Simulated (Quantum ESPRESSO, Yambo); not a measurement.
Planning a run of Yambo 5.3.0 on MoSe2 (P6_3/mmc). The input:

```
optics
bss
bse
em1s
dipoles
rim_cut
RandQpts= 1000000
RandGvec= 1 RL
Chimod= "HARTREE"
BSKmod= "SEX"
BSEmod= "resonant"
BSSmod= "d"
BSENGexx= 20 Ry
BSENGBlk= 4 Ry
% BSEQptR
 1 | 1 |
%
% BSEBands
 56 | 68 |
%
% BEnRange
 0 | 4 | eV
%
% BDmRange
 0.1 | 0.1 | eV
%
BEnSteps= 81
% BLongDir
 1 | 0 | 0 |
%
% BndsRnXs
 45 | 90 |
%
NGsBlkXs= 4 Ry
% LongDrXs
 1 | 1 | 1 |
%
% KfnQP_E
 0.548 | 1.0 | 1.0 |
%
WRbsWF
FFTGvecs= 47 Ry
```

The database entry behind the starting cell has ideal inner coordinates that were not refined, so it need not match the best structure at ambient conditions.

```sh
OMP_NUM_THREADS=2 mpirun -n 4 yambo -F bse5.in -J bse5 -C bse5 > bse5.log
```

The stored states that it reads are on a 6×6×2 mesh. Symmetry: P6_3/mmc, No. 194, hexagonal system. The conventional cell has a = 3.288 Å, b = 3.288 Å, c = 12.900 Å, α = 90.00°, β = 90.00°, γ = 120.00°. Nearest to Mo lie 6 Se at 2.53 Å. Nearest to Se lie 3 Mo at 2.53 Å. Farther neighbours and most contacts between anions are not listed.

Q: Estimate wall time and host memory on 4 MPI ranks of Arm Neoverse V2, shared host.

It took 1.9 min; on shared hardware allow 57 s to 3.8 min. Peak host memory was 1.8 GiB.

The kernel grows as the square of the matrix size, and full diagonalisation as its cube.

[Paths, hosts, dates, memory and timing lines, banners, echoed tables and standing remarks are left out of the program output.]

[Logs are printed without paths, hosts, clocks, repeated set-up lines and the standing remarks that a program may print on its own settings, such as how far it seeks lower states.]

[Runs of the session that timed out or met a known fault of the program may be left out.]

[Hosts, paths, dates, database ids (printed as entryN), source tags and the programs' standing remarks are cut or masked in the printed files.]

[This study's Quantum ESPRESSO runs used version 7.5.]
